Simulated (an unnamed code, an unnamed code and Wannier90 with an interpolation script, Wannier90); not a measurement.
# From a coarse GW mesh to bands everywhere: ZnCl2 (P4_2/nmc), part 3 of 3

Aim: the G0W0 bands of ZnCl2 (P4_2/nmc) along the symmetry lines, with the gap off the mesh.

unnamed code; LDA, Wannier functions and G0W0, plane waves, PAW. Known limits of the many-body steps: not at the basis limit; d shell near the gap, gap tends to lie low; coarse k mesh.

So far. Step 2 (LDA bands): The gap is direct, at Γ. Step 4 (Wannier functions by Wannier90 (Cl:3p Zn:4s) on 8×8×4): Near the gap the model misses directly solved bands by 0.3 meV r.m.s. and by 8 meV at most in the window tested. This tests the starting bands, not the corrections carried with them.

The database entry behind the starting cell has ideal inner coordinates that were not refined, so it need not match the best structure at ambient conditions.

**5. G0W0 at every point of the mesh: 4×4×2 mesh, 549 empty bands, screening to 140 eV**

G0W0 replaces the xc potential by the self-energy, built once from these orbitals. Only a window of levels is corrected, while the sums run over the empty bands that the input names.

This step: G0W0 on LDA, plane waves, PAW.

The input, input.yaml:

```yaml
crystal:
  lattice:
    - [3.7, 0.0, 0.0]
    - [0.0, 3.7, 0.0]
    - [0.0, 0.0, 10.67]
  atoms:
    - { symbol: Zn, position: [0.0, 0.0, 0.0] }
    - { symbol: Zn, position: [0.5, 0.5, 0.5] }
    - { symbol: Cl, position: [0.0, 0.5, 0.125] }
    - { symbol: Cl, position: [0.0, 0.5, 0.625] }
    - { symbol: Cl, position: [0.5, 0.0, 0.375] }
    - { symbol: Cl, position: [0.5, 0.0, 0.875] }
kpoints:
  mp_grid: { grid: [4, 4, 2] }
hamiltonian:
  xc: lda
scf:
  occupations: { method: fixed }
gw:
  n_empty_bands: 549
  ecut_chi: 140.0
  qp_bands: [v12, c1]
  screening: { model: contour_deformation }
```

Started as:

```bash
$ dft run input.yaml --threads 4 --pin off --max-ram 18432MiB --backend cpu --events-out ev --progress --plain --runs-dir out
```

Numbers of over 12 decimals in the logs are rounded to 6 here.

The program printed:

```text
[...]
Crystal: 6 atoms, lattice volume = 146.072 Å³
Basis set: ecut = 420 eV, 2859 PW (Γ)
Bands: 32, of which v1, the nominal top of the filled ones, is band 26 counted from 1 (25 counted from 0)
Symmetry: 16 space group operations
[...]
k-points: 12 of 32
[...]
SCF iter   1: F=—  HF=-10675.302893 eV  |F-HF|=—  |Δ(HF+E_count)|=         —  Δρ=7.05e-3  dr2=6.77e-2  ethr=1.77e-3  ⟨swp⟩=5.1  Hψ=1448  notcnv=0  defer=44
[...]
SCF iter   7: F=-10675.281165 eV  HF=-10675.281165 eV  |F-HF|=2.73e-8  |Δ(HF+E_count)|=   5.35e-7  Δρ=3.71e-6  dr2=2.22e-8  ethr=1.92e-10  ⟨swp⟩=9.0  Hψ=1375  notcnv=0
SCF 1 converged in 7 iterations: F = -10675.281165 eV  dr2 = 2.22e-8
[...]
G₀W₀ screening: q 1/12
[... further progress lines ...]
SCF converged after 7 iterations
Free energy (F): -10675.281165 eV
[...]
Internal energy: -10675.281165 eV  (E = F + TS)
E sigma→0 (E₀):  -10675.281165 eV
Fermi energy:    1.594667 eV
[...]
--- Band table (eV; the first three rows and the last of 12) ---
  k-point 0: bands = [... 22 lower, 1.2777, 1.4705, 1.5947, 1.5947, 5.1033, 6.4153, 7.0660, 7.5092, ... 2 higher]
  k-point 1: bands = [... 22 lower, 1.3741, 1.3741, 1.5204, 1.5204, 5.7556, 5.7556, 7.2888, 7.2888, ... 2 higher]
  k-point 2: bands = [... 22 lower, 1.0498, 1.0812, 1.3205, 1.5446, 6.2089, 6.6310, 8.4891, 8.6203, ... 2 higher]
  k-point 11: bands = [... 22 lower, 0.1010, 0.1010, 0.4481, 0.4481, 7.7454, 7.7454, 8.1460, 8.1460, ... 2 higher]
--- G₀W₀: contour deformation, 6 samples at zero and on the imaginary axis and 2 off it, 32 q-points, 549 empty bands' worth ---
  eigenvalues of the whole cell's RPA ε∞ on this k-mesh (on a slab, of 1 + 4πα/V) = 2.8770, 3.3333, 3.3333; static W/v taken at q = 0 is 0.307392
  bands read: the sum over 575 bands ends inside a degenerate multiplet in 8 slots, whose members it reads at an even weight; the widest, k=11: bands 575 to 578 (counted from 1) at 1/4 each
    ik  band        ε_KS         Σx   Σc(E_QP)       V_xc       Z   E_QP_lin       E_QP  E_QP is
     0    15     -1.5968   -24.4906     3.9476   -19.0363  0.7461    -3.1596    -3.1035  root
     0    16     -1.0807   -22.6359     3.2864   -17.9710  0.7564    -2.5016    -2.4592  root
     0    17      0.0345   -23.0518     3.1903   -18.4095  0.7700    -1.4523    -1.4175  root
     0    18      0.0345   -23.0518     3.1903   -18.4095  0.7700    -1.4523    -1.4175  root
     0    19      0.2677   -23.2159     3.0942   -18.6950  0.7725    -1.1909    -1.1590  root
     0    20      0.2677   -23.2159     3.0942   -18.6950  0.7725    -1.1909    -1.1590  root
     0    21      0.4551   -25.1016     3.4598   -20.1479  0.7716    -1.0744    -1.0388  root
     0    22      1.2777   -23.9352     3.1497   -19.3210  0.7740    -0.2182    -0.1867  root
     0    23      1.2777   -23.9352     3.1497   -19.3210  0.7740    -0.2182    -0.1867  root
     0    24      1.4705   -24.6385     2.9631   -20.3010  0.7771     0.0711     0.0961  root
     0    25      1.5947   -24.0544     3.0331   -19.5930  0.7760     0.1381     0.1664  root
     0    26      1.5947   -24.0544     3.0331   -19.5930  0.7760     0.1381     0.1664  root
     0    27      5.1033    -8.5436    -3.7732   -13.4158  0.8252     6.2127     6.2022  root
     1    15     -1.3755   -23.8346     3.6976   -18.6745  0.7506    -2.8880    -2.8380  root
[...]
11    23      0.1010   -23.8344     3.6939   -18.5290  0.7627    -1.5603    -1.5106  root
    11    24      0.1010   -23.8344     3.6939   -18.5290  0.7627    -1.5603    -1.5106  root
    11    25      0.4481   -20.4529     3.1110   -15.8271  0.7660    -1.1074    -1.0666  root
    11    26      0.4481   -20.4529     3.1110   -15.8271  0.7660    -1.1074    -1.0666  root
    11    27      7.7454    -9.7406    -4.3123   -15.5058  0.8076     9.2234     9.1982  root
```

It took 9.7 min on 4 threads of Arm Neoverse V1, shared host; peak memory 2.4 GiB; 38 min of CPU time.

This step gave:

```yaml
bands_summed: 575
rpa_eps_infinity_on_this_mesh_eigenvalues: 2.877, 3.333, 3.333
plane_waves_in_the_screening_matrix: 545
q_points_in_the_mesh: 32
g0w0_gap_on_the_mesh: 6.036 eV
k_of_the_valence_top: 0, 0, 0
k_of_the_conduction_bottom: 0, 0, 0
starting_gap_on_the_mesh: 3.509 eV
z_at_the_valence_top: 0.7760
z_at_the_conduction_bottom: 0.8252
least_direct_g0w0_gap_on_the_computed_points: 6.036 eV
```

The gap on the mesh goes from 3.51 eV to 6.04 eV, a correction of +2.53 eV. Between the two edge states, bare exchange in place of the xc potential would open the gap by 9.33 eV, and correlation takes back 6.81 eV.

**6. Interpolating the corrections**

A script adds the corrections, carried to the Wannier functions and back, to the LDA levels, along the path and on a 13×13×4 mesh.

* G0W0 gap over the zone: 6.036 eV
* valence top at: Γ
* conduction bottom at: Γ
* starting gap over the zone: 3.509 eV
* least direct G0W0 gap: 6.036 eV
* G0W0 gap on the mesh: 6.036 eV
* valence width, start: 4.360 eV
* valence width, G0W0: 4.482 eV
* gap by a rigid shift: 6.036 eV

Levels solved directly plus the interpolated quasiparticle correction. Limits: finite bands, cutoff and mesh; d shell near the gap, gap tends to lie low; coarse k mesh. The quasiparticle bands at the labelled points (eV, zero at the valence-band top of each set):

| point | band 23 | band 24 | band 25 | band 26 | band 27 |
| --- | --- | --- | --- | --- | --- |
| Γ | -0.35 | -0.07 | 0.00 | 0.00 | 6.04 |
| halfway | -0.56 | -0.51 | -0.31 | -0.06 | 7.27 |
| X | -0.57 | -0.57 | -0.23 | -0.23 | 7.68 |
| halfway | -0.95 | -0.95 | -0.80 | -0.80 | 8.77 |
| M | -1.56 | -1.56 | -1.17 | -1.17 | 8.77 |
| halfway | -1.03 | -0.71 | -0.52 | -0.38 | 8.40 |
| Γ | -0.35 | -0.07 | 0.00 | 0.00 | 6.04 |
| halfway | -0.30 | -0.23 | -0.03 | -0.03 | 6.26 |
| Z | -0.24 | -0.24 | -0.08 | -0.08 | 6.78 |
| halfway | -0.41 | -0.26 | -0.24 | -0.10 | 7.21 |
| R | -0.85 | -0.85 | -0.23 | -0.23 | 7.74 |
| halfway | -1.09 | -1.09 | -0.75 | -0.75 | 8.72 |
| A | -1.66 | -1.66 | -1.23 | -1.23 | 8.93 |
| halfway | -0.81 | -0.81 | -0.47 | -0.47 | 8.52 |
| Z | -0.24 | -0.24 | -0.08 | -0.08 | 6.78 |
| jump to X | -0.57 | -0.57 | -0.23 | -0.23 | 7.68 |
| halfway | -0.67 | -0.67 | -0.23 | -0.23 | 7.71 |
| R | -0.85 | -0.85 | -0.23 | -0.23 | 7.74 |
| jump to M | -1.56 | -1.56 | -1.17 | -1.17 | 8.77 |
| halfway | -1.59 | -1.59 | -1.20 | -1.20 | 8.91 |
| A | -1.66 | -1.66 | -1.23 | -1.23 | 8.93 |

The same for LDA:

| point | band 23 | band 24 | band 25 | band 26 | band 27 |
| --- | --- | --- | --- | --- | --- |
| Γ | -0.32 | -0.12 | 0.00 | 0.00 | 3.51 |
| X | -0.57 | -0.57 | -0.19 | -0.19 | 4.99 |
| M | -1.55 | -1.55 | -1.09 | -1.09 | 5.99 |
| Γ | -0.32 | -0.12 | 0.00 | 0.00 | 3.51 |
| Z | -0.22 | -0.22 | -0.07 | -0.07 | 4.16 |
| R | -0.82 | -0.82 | -0.19 | -0.19 | 5.05 |
| A | -1.49 | -1.49 | -1.15 | -1.15 | 6.15 |
| Z | -0.22 | -0.22 | -0.07 | -0.07 | 4.16 |
| X | -0.57 | -0.57 | -0.19 | -0.19 | 4.99 |
| R | -0.82 | -0.82 | -0.19 | -0.19 | 5.05 |
| M | -1.55 | -1.55 | -1.09 | -1.09 | 5.99 |
| A | -1.49 | -1.49 | -1.15 | -1.15 | 6.15 |

Minima of the lowest conduction band, from levels solved directly at the displaced points, plus the interpolated correction; masses are left empty at degenerate points, on flat bands and where the interpolated correction rules the curvature; G0W0 masses are rough. Conduction valleys, by row:

| point | k (reciprocal lattice) | valleys in the zone | G0W0 level above the valence top (eV) | LDA level above the valence top (eV) | G0W0 principal masses (m_e) | LDA principal masses (m_e) |
| --- | --- | --- | --- | --- | --- | --- |
| Γ | 0.000 0.000 0.000 | 1 | 6.036 | 3.509 | 0.312 0.312 0.345 | 0.342 0.342 0.395 |

Second differences of levels solved directly at the displaced points, plus the interpolated correction, at the quasiparticle band edges; no spin-orbit coupling; left empty where the band is flat or the interpolated correction rules the curvature. Effective masses, by row:

| carrier | point | Cartesian direction | band | LDA mass (m_e) | G0W0 mass (m_e) |
| --- | --- | --- | --- | --- | --- |
| hole | Γ | 100 | 25 | 0.448 | 0.431 |
| hole | Γ | 010 | 25 | 0.448 | 0.431 |
| hole | Γ | 001 | 26 | 2.537 | 2.266 |
| hole | Γ | 001 | 25 | 2.537 | 2.266 |
| hole | Γ | 110 | 26 | 1.82 | 2.321 |
| hole | Γ | 110 | 25 | 0.572 | 0.507 |
| hole | Γ | 111 | 26 | 1.995 | 2.283 |
| hole | Γ | 111 | 25 | 0.771 | 0.684 |
| electron | Γ | 100 | 27 | 0.341 | 0.311 |
| electron | Γ | 010 | 27 | 0.341 | 0.311 |
| electron | Γ | 001 | 27 | 0.395 | 0.344 |
| electron | Γ | 110 | 27 | 0.341 | 0.311 |
| electron | Γ | 111 | 27 | 0.357 | 0.321 |

The density of states has structure finer than the step of the table below, so its rows give means over 0.5 eV, whole bins alone (the curve runs from -5 to 6.6 eV). Peaks (eV: height): G0W0 -4.20: 4.56, -2.60: 6.61, -1.00: 10.1; LDA -4.10: 4.66, -2.50: 6.87, -0.90: 10.00, 6.10: 3.32.

Wannier model on a dense mesh, Gaussian width 0.15 eV. Limits: finite bands, cutoff and mesh; d shell near the gap, gap tends to lie low; coarse k mesh. The density of states by energy, zero at the valence-band top of each set; means over each step; values in states/eV/cell:

| energy (eV) | G0W0 | LDA |
| --- | --- | --- |
| -4.5 | 1.19 | 0.950 |
| -4.0 | 3.41 | 3.63 |
| -3.5 | 2.19 | 2.12 |
| -3.0 | 1.93 | 1.65 |
| -2.5 | 5.29 | 5.23 |
| -2.0 | 5.02 | 5.06 |
| -1.5 | 8.35 | 8.04 |
| -1.0 | 9.50 | 9.52 |
| -0.5 | 8.26 | 8.69 |
| 0.0 | 2.86 | 3.12 |
| 0.5 | 0.00522 | 0.00529 |
| 1.0 | 0 | 0 |
| 1.5 | 0 | 0 |
| 2.0 | 0 | 0 |
| 2.5 | 0 | 0 |
| 3.0 | 0 | 1.1e-4 |
| 3.5 | 0 | 0.0450 |
| 4.0 | 0 | 0.244 |
| 4.5 | 0 | 0.733 |
| 5.0 | 0 | 2.17 |
| 5.5 | 5.9e-5 | 2.03 |
| 6.0 | 0.0305 | 2.51 |

Corrections by starting level (eV, on the run's own energy scale, so only their differences matter):

| start | correction |
| --- | --- |
| -4.36 | −1.36 |
| -4.16 | −1.46 |
| -3.19 | −1.51 |
| -2.50 | −1.50 |
| -2.16 | −1.43 |
| -1.77 | −1.41 |
| -1.55 | −1.62 |
| -1.38 | −1.49 |
| -1.15 | −1.47 |
| -1.05 | −1.45 |
| -0.97 | −1.50 |
| -0.70 | −1.48 |
| -0.44 | −1.40 |
| -0.19 | −1.47 |
| 0.00 | −1.43 |
| 3.51 | +1.10 |
| 6.00 | +1.44 |

**7. Outcome**

```
LDA gap                             : 3.51 eV
G0W0 gap over the zone              : 6.04 eV, direct
least direct G0W0 gap, in the model : 6.04 eV
GW settings                         : 4×4×2 mesh, 549 empty bands, screening to 140 eV
known limits                        : not at the basis limit; d shell near the gap, gap tends to lie low; coarse k mesh
```

What this shows: The Wannier model follows the LDA bands to under 1 meV r.m.s. near the gap. The G0W0 gap over the zone is 6.04 eV, direct, from Γ to Γ; on the mesh alone it is 6.04 eV, nearly the same. The valence width in the model goes from 4.36 eV to 4.48 eV. At the band edge the lightest electron mass is 0.34 m_e at the start and 0.31 m_e in G0W0; the G0W0 masses rest on corrections from the 4×4×2 mesh alone and are rough. Bands and cutoff are finite, so the gap is not at the basis limit. The miss can reach some tenths of an eV and take either sign; the mesh is an error of its own. Above the frozen window of the model the interpolated levels need not meet the computed ones, even at points of the mesh. The 4×4×2 mesh is coarse for this cell (its supercell is 15 Å along the shortest edge). The RPA ε∞ on it, from the LDA start, is 2.88 and 3.33; such meshes misread the long-range screening, most where the gap is narrow. A d shell, filled or nearly so, lies near the gap. One-shot GW converges very slowly in bands there, not always from below, and on a semilocal start the gap tends to come out low; starts rich in exact exchange can overshoot instead.

[Paths, hosts, dates, memory and timing lines, banners, echoed tables and standing remarks are left out of the program output.]

[Logs are printed without paths, hosts, clocks, repeated set-up lines and the standing remarks that a program may print on its own settings, such as how far it seeks lower states.]

[Runs of the session that timed out or met a known fault of the program may be left out.]

[Hosts, paths, dates, database ids (printed as entryN), source tags and the programs' standing remarks are cut or masked in the printed files.]
